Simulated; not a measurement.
**FeS2 (Marcasite): a many-body input that goes wrong, and its mend**

What is wrong with this input for FeS2 (Marcasite)?

Calculated with an electronic-structure code; G0W0 on PBE, plane waves, PAW.

In doubt: one-shot GW on d or f shells is unsure, so the values of those runs are not to be relied on.

### Step 1. The starting structure

The structure is orthorhombic, space group Pnnm (No. 58). The conventional cell has a = 4.445 Å, b = 5.425 Å, c = 3.386 Å, α = 90.00°, β = 90.00°, γ = 90.00°. Nearest to Fe lie 6 S at 2.24 to 2.25 Å. S has 1 S at 2.21 Å and 3 Fe at 2.24 to 2.25 Å nearest. Farther neighbours and most contacts between anions are not listed.

The cell and positions come from the Crystallography Open Database and are kept as given unless a step says otherwise. The default PAW set here is soft_2. Its files were made with PBE.

### Step 2. First try

The input, input.yaml:

```yaml
crystal:
  lattice:
    - [4.4446, 0.0, 0.0]
    - [0.0, 5.4246, 0.0]
    - [0.0, 0.0, 3.3864]
  atoms:
    - { symbol: Fe, position: [0.0, 0.0, 0.0] }
    - { symbol: Fe, position: [0.5, 0.5, 0.5] }
    - { symbol: S, position: [0.2004, 0.3787, 0.0] }
    - { symbol: S, position: [0.7996, 0.6213, 0.0] }
    - { symbol: S, position: [0.7004, 0.1213, 0.5] }
    - { symbol: S, position: [0.2996, 0.8787, 0.5] }
kpoints:
  mp_grid: { grid: [1, 1, 1] }
hamiltonian:
  xc: pbe
scf:
  occupations: { method: fixed }
gw:
  n_empty_bands: 132
  ecut_chi: 80
  qp_bands: [v2, c2]
  qp_kpoints: band_edges
  screening: { model: contour_deformation }
```

The run is started by

```bash
$ dft run input.yaml --threads 3 --pin off --max-ram 92160MiB --backend cuda --events-out ev --progress --plain --runs-dir out --devices 1 --max-vram 13GiB
```

Numbers of over 12 decimals in the logs are rounded to 6 here.

The log of the run:

```text
GPUs: using 1 of 1 available (devices: 1).
Engine: dft, x86_64-unknown-linux-gnu
Pseudopotentials: kind: paw
Pseudopotential: Fe, paw, valence charge 16, recommended cutoff 420 eV (normal), Fe.paw
Pseudopotential: S, paw, valence charge 6, recommended cutoff 420 eV (normal), S.paw
Functional definition: PBE
  parameter kappa = 0.804
  parameter beta = 0.066725
  exchange = pbe_x(kappa = kappa, mu = beta*pi^2/3)
  correlation = pbe_c(beta = beta)
device memory: the entry about to start is reckoned to put 0.5 GiB on a device that reports 44.8 GiB free (of which the cap on the GPU budget leaves the run 13.0 GiB)
GPU FFT provider: cuFFT
GPU libraries: cuBLAS 13.8.2, cuFFT 12.4.0, cuSOLVER 12.3.4
Crystal: 6 atoms, lattice volume = 81.647 Å³
Basis set: ecut = 420 eV, 1607 PW (Γ)
Bands: 34, of which v1, the nominal top of the filled ones, is band 28 counted from 1 (27 counted from 0)
Symmetry: 8 space group operations
Space group: Pnnm (ITA 58), of the structure as read, at distance tolerance 4.3e-5 Å
k-points: 1
Non-local potential: Fe, projectors of the file, l = 0: 3, l = 1: 2, l = 2: 3, l = 3: 1
Non-local potential: S, projectors of the file, l = 0: 2, l = 1: 2, l = 2: 2
PAW form: soft (Blöchl's): semilocal exchange-correlation on the pseudo side does not see the compensation charge
PAW one-centre angular grid: Fe, 590 points (default); XC on 64 Gauss nodes
PAW one-centre angular grid: S, 110 points (default); XC on 64 Gauss nodes
Initial density: superposition of atomic densities (neutral atoms: chi_scale 0, normalization atom), corrected by the library's trained network
Initial wavefunctions: pseudopotential atomic-orbital guess
GPU buffer pool allocated for 28800 grid points (all kernels)
GPU transforms: local potential and band sums: pruned to the plane-wave sphere, on 30×40×24
Functional: x = pbe(κ = 0.804, μ = 0.219515), c = pbe(β = 0.066725)
SCF iter   1: F=—  HF=-12570.866924 eV  |F-HF|=—  |Δ(HF+E_count)|=         —  Δρ=7.48e-2  dr2=3.10e0  ethr=1.77e-3  ⟨swp⟩=5.0  Hψ=120  notcnv=0  defer=4
preconditioner: auto → Resta (q_TF=auto, 2.562 Å⁻¹)  ε∞=11.8  [insulator: Δε(μ)=1.763 eV  Ē_g=7.897 eV  n_scr=20 (ndim 8)  ℏωp=26.0 eV  f_vac=0.000  ε∞_Penn≈11.8]
SCF iter   2: F=—  HF=-12570.662061 eV  |F-HF|=—  |Δ(HF+E_count)|=   2.05e-1  Δρ=6.54e-2  dr2=2.27e0  ethr=1.77e-3  ⟨swp⟩=3.0  Hψ=74  notcnv=0  defer=3
SCF iter   3: F=—  HF=-12570.349904 eV  |F-HF|=—  |Δ(HF+E_count)|=   3.12e-1  Δρ=2.66e-2  dr2=3.75e-1  ethr=1.77e-3  ⟨swp⟩=3.0  Hψ=74  notcnv=0  defer=3
SCF iter   4: F=—  HF=-12570.281992 eV  |F-HF|=—  |Δ(HF+E_count)|=   6.79e-2  Δρ=6.66e-3  dr2=2.18e-2  ethr=6.70e-4  ⟨swp⟩=2.0  Hψ=46  notcnv=0  defer=4
SCF iter   5: F=—  HF=-12570.281630 eV  |F-HF|=—  |Δ(HF+E_count)|=   3.62e-4  Δρ=1.44e-3  dr2=1.16e-3  ethr=3.89e-5  ⟨swp⟩=2.0  Hψ=60  notcnv=0  defer=4
SCF iter   6: F=—  HF=-12570.282108 eV  |F-HF|=—  |Δ(HF+E_count)|=   4.78e-4  Δρ=5.55e-4  dr2=2.52e-4  ethr=2.08e-6  ⟨swp⟩=2.0  Hψ=53  notcnv=0  defer=4
SCF iter   7: F=—  HF=-12570.282142 eV  |F-HF|=—  |Δ(HF+E_count)|=   3.46e-5  Δρ=1.27e-4  dr2=1.31e-5  ethr=4.50e-7  ⟨swp⟩=2.0  Hψ=41  notcnv=0  defer=2
SCF iter   8: F=—  HF=-12570.282145 eV  |F-HF|=—  |Δ(HF+E_count)|=   2.22e-6  Δρ=3.64e-5  dr2=8.47e-7  ethr=2.33e-8  ⟨swp⟩=2.0  Hψ=47  notcnv=0  defer=1
SCF iter   9: F=-12570.282145 eV  HF=-12570.282145 eV  |F-HF|=8.22e-9  |Δ(HF+E_count)|=   1.29e-7  Δρ=7.66e-6  dr2=3.35e-8  ethr=1.79e-10  ⟨swp⟩=8.0  Hψ=141  notcnv=0
SCF 1 converged in 9 iterations: F = -12570.282145 eV  dr2 = 3.35e-8
[...]
device memory: the entry about to start is reckoned to put 0.7 GiB on a device that reports 46.2 GiB free (of which the cap on the GPU budget leaves the run 13.0 GiB)
NSCF: frozen V_eff on 1 k-points
[...]
device memory: the entry about to start is reckoned to put 1.2 GiB on a device that reports 46.2 GiB free (of which the cap on the GPU budget leaves the run 13.0 GiB)
NSCF: frozen V_eff on 1 k-points
G₀W₀ screening: q 1/1
G₀W₀ self-energy: k 1/1
device memory: the entry about to start is reckoned to put 0.4 GiB on a device that reports 46.1 GiB free (of which the cap on the GPU budget leaves the run 13.0 GiB)
NSCF: frozen V_eff on 1 k-points
device memory: the entry about to start is reckoned to put 0.4 GiB on a device that reports 45.9 GiB free (of which the cap on the GPU budget leaves the run 13.0 GiB)
NSCF: frozen V_eff on 1 k-points
device memory: the entry about to start is reckoned to put 0.4 GiB on a device that reports 45.8 GiB free (of which the cap on the GPU budget leaves the run 13.0 GiB)
NSCF: frozen V_eff on 1 k-points
device memory: the entry about to start is reckoned to put 0.4 GiB on a device that reports 46.0 GiB free (of which the cap on the GPU budget leaves the run 13.0 GiB)
NSCF: frozen V_eff on 1 k-points
device memory: the entry about to start is reckoned to put 0.4 GiB on a device that reports 46.0 GiB free (of which the cap on the GPU budget leaves the run 13.0 GiB)
NSCF: frozen V_eff on 1 k-points
device memory: the entry about to start is reckoned to put 0.4 GiB on a device that reports 46.0 GiB free (of which the cap on the GPU budget leaves the run 13.0 GiB)
NSCF: frozen V_eff on 1 k-points
device memory: the entry about to start is reckoned to put 0.4 GiB on a device that reports 46.0 GiB free (of which the cap on the GPU budget leaves the run 13.0 GiB)
NSCF: frozen V_eff on 1 k-points
SCF converged after 9 iterations
Free energy (F): -12570.282145 eV
Harris-Foulkes:  -12570.282145 eV  (|F-HF|=8.22e-9)
Internal energy: -12570.282145 eV  (E = F + TS)
E sigma→0 (E₀):  -12570.282145 eV
Fermi energy:    12.838624 eV
--- Per-component energies (eV) ---
  E_band       = -466.784983
  E_kinetic    = 1157.394934
  E_local      = -6195.863798  (includes V_loc(G=0)·N_el)
  E_nonlocal   = 540.139118
  E_hartree    = 2655.167499
  E_xc         = -630.449239
  E_vxc        = -662.333642  (∫ρ·V_xc dr)
  E_paw        = -5132.435623  (= ΣΔE_a)
  E_vpaw       = -616.470062  (= ΣTr[D̂ρ^β])
  E_aug_tail   = 0.001690  (compensation charges beyond the density's cutoff)
  E_ewald      = -4964.236727
  E_smearing   = -0.000000  (= −TS)
  E_closure    = 0.000000  (closes the sum)
  Σ components = -12570.282145   (vs F -12570.282145, Δ=0.00e0)
--- Band table (eV) ---
  k-point 0: bands = [... 24 lower, 12.2188, 12.3852, 12.6030, 12.8386, 13.5783, 14.5878, 15.2146, 15.9834, ... 2 higher]
--- G₀W₀: contour deformation, 7 samples at zero and on the imaginary axis and 1 off it, 1 q-point, 132 empty bands' worth ---
  eigenvalues of the whole cell's RPA ε∞ on this k-mesh (on a slab, of 1 + 4πα/V) = 45.2737, 66.0586, 186.6656; static W/v taken at q = 0 is 0.011004
  gw.qp_kpoints: band_edges: 1 of 1 stored k-point solved, in 1 pass; an edge of the gap read off the rows below is read off those points alone
    ik  band        ε_KS         Σx   Σc(E_QP)       V_xc       Z   E_QP_lin       E_QP  E_QP is
     0    27     12.6030   -32.4152     4.4935   -28.7257  0.6445    13.3884    13.4070  root
     0    28     12.8386   -33.9087     6.4776   -28.1013  0.6489    13.4927    13.5089  root
     0    29     13.5783    -9.7844    -5.4190   -15.3611  0.7080    13.7370    13.7360  root
     0    30     14.5878   -23.0148    -5.8767   -30.0429  0.6526    15.7797    15.7392  root
```

Wall time 8.4 s (1 × NVIDIA H100 80GB HBM3 (shared by 6 runs) with 3 threads of AMD EPYC 7R13 (Zen 3), shared host); peak memory 1.1 GiB; 4.6 s of CPU time.

In the SCF lines HF is the Harris–Foulkes energy and dr2 the Hartree energy of the density residual, in eV; the loop may stop once dr2 is under the threshold and the program's other checks hold. Hψ counts applications of the Hamiltonian.

**What went wrong?**

The run ended normally, though the input holds a fault or crude settings.

The fault: G0W0 on a mesh far too coarse. So few points can't sample the density or the screening, and the band edges may lie elsewhere in the zone.

It printed a gap of 0.23 eV, which is an artefact of the settings.

### Step 3. A better input

Now the one-shot GW correction: screening in the RPA, then the self-energy of the levels asked for.

input.yaml: that of step 2 with these lines changed.

```diff
@@ -13,3 +13,3 @@
 kpoints:
-  mp_grid: { grid: [1, 1, 1] }
+  mp_grid: { grid: [4, 4, 4] }
 hamiltonian:
@@ -19,4 +19,4 @@
 gw:
-  n_empty_bands: 132
-  ecut_chi: 80
+  n_empty_bands: 243
+  ecut_chi: 120
   qp_bands: [v2, c2]
```

The log of the run:

```text
GPUs: using 1 of 1 available (devices: 1).
[...]
GPU FFT provider: cuFFT
GPU libraries: cuBLAS 13.8.2, cuFFT 12.4.0, cuSOLVER 12.3.4
Crystal: 6 atoms, lattice volume = 81.647 Å³
Basis set: ecut = 420 eV, 1607 PW (Γ)
Bands: 34, of which v1, the nominal top of the filled ones, is band 28 counted from 1 (27 counted from 0)
Symmetry: 8 space group operations
[...]
k-points: 27 of 64
[...]
GPU buffer pool allocated for 28800 grid points (all kernels)
[...]
SCF iter   1: F=—  HF=-12572.392679 eV  |F-HF|=—  |Δ(HF+E_count)|=         —  Δρ=5.94e-3  dr2=8.93e-3  ethr=1.77e-3  ⟨swp⟩=4.8  Hψ=3294  notcnv=0  defer=95
[...]
SCF iter   8: F=-12572.389823 eV  HF=-12572.389824 eV  |F-HF|=1.53e-8  |Δ(HF+E_count)|=   2.98e-9  Δρ=5.21e-6  dr2=2.09e-8  ethr=1.79e-10  ⟨swp⟩=7.3  Hψ=3002  notcnv=0
SCF 1 converged in 8 iterations: F = -12572.389823 eV  dr2 = 2.09e-8
[...]
0    27     11.7988   -33.7970     5.1707   -29.3383  0.6386    12.4948    12.5108  root
     0    28     11.9841   -30.6315     2.9482   -28.3790  0.6618    12.6693    12.6798  root
     0    29     13.7284   -11.6223    -3.7381   -15.5217  0.7527    13.8901    13.8897  root
     0    30     13.9242   -25.6471    -3.7120   -30.2447  0.6693    14.8353    14.8097  root
     1    27     12.3233   -33.4380     5.2311   -28.8273  0.6557    12.9338    12.9438  root
     1    28     12.4335   -33.5090     5.5453   -28.5432  0.6575    13.0040    13.0130  root
     1    29     14.0615   -23.9823    -4.2799   -29.0941  0.6716    14.9177    14.8934  root
     1    30     14.1635   -21.7924    -4.3899   -26.9086  0.6793    14.9084    14.8899  root
[...]
26    27     12.1639   -36.1849     6.7226   -30.1514  0.6334    12.8368    12.8531  root
    26    28     12.1639   -36.1849     6.7226   -30.1514  0.6334    12.8368    12.8531  root
    26    29     14.1780   -15.4124    -3.7270   -19.5476  0.7249    14.5900    14.5862  root
    26    30     14.1780   -15.4124    -3.7270   -19.5476  0.7249    14.5900    14.5862  root
[key lines of the parts left out:]
SCF converged after 8 iterations
Free energy (F): -12572.389823 eV
Fermi energy:    12.475296 eV
```

It took 21 s on 1 × NVIDIA H100 80GB HBM3 (shared by 6 runs) with 3 threads; peak memory 1.5 GiB.

This step gave:

```yaml
bands_summed: 271
rpa_eps_infinity_on_this_mesh_eigenvalues: 18.76, 19.77, 20.94
plane_waves_in_the_screening_matrix: 225
q_points_in_the_mesh: 64
g0w0_gap_on_the_mesh: 0.8479 eV
k_of_the_valence_top: 0.25, 0, 0.25
k_of_the_conduction_bottom: 0, 0, 0
starting_gap_on_the_mesh: 0.8874 eV
z_at_the_valence_top: 0.6617
z_at_the_conduction_bottom: 0.7527
least_direct_g0w0_gap_on_the_computed_points: 1.210 eV
```

The gap on the mesh goes from 0.89 eV to 0.85 eV, a correction of −0.04 eV, though a band edge has moved to another state.

### Step 4. Summary of results

- first try: converged after 8.4 s
- better run: G0W0 gap on the mesh 0.85 eV (4×4×4 mesh, 243 empty bands, screening to 120 eV)

What this shows: The second run differs in: mesh, empty bands and screening cutoff (eV). Bands and cutoff are finite, so the gap is not at the basis limit. The miss can reach some tenths of an eV and take either sign; the mesh is an error of its own. The 4×4×4 mesh is coarse for this cell (its supercell is 14 Å along the shortest edge). The RPA ε∞ on it, from the PBE start, is 18.76, 19.77 and 20.94; such meshes misread the long-range screening, most where the gap is narrow. The runs have no spin polarisation. For a closed low-spin shell that is the natural state; where a d or f shell is open it is a constraint, and the gap is then not the crystal's own. With d states at the gap, one-shot GW leans hard on its start.

[Paths, hosts, dates, memory and timing lines, banners, echoed tables and standing remarks are left out of the program output.]

[Logs are printed without paths, hosts, clocks, repeated set-up lines and the standing remarks that a program may print on its own settings, such as how far it seeks lower states.]

[Runs of the session that timed out or met a known fault of the program may be left out.]

[Cells called generated may have been cut or substituted from an entry of the Crystallography Open Database or the Materials Project.]

[Hosts, paths, dates, database ids (printed as entryN), source tags and the programs' standing remarks are cut or masked in the printed files.]
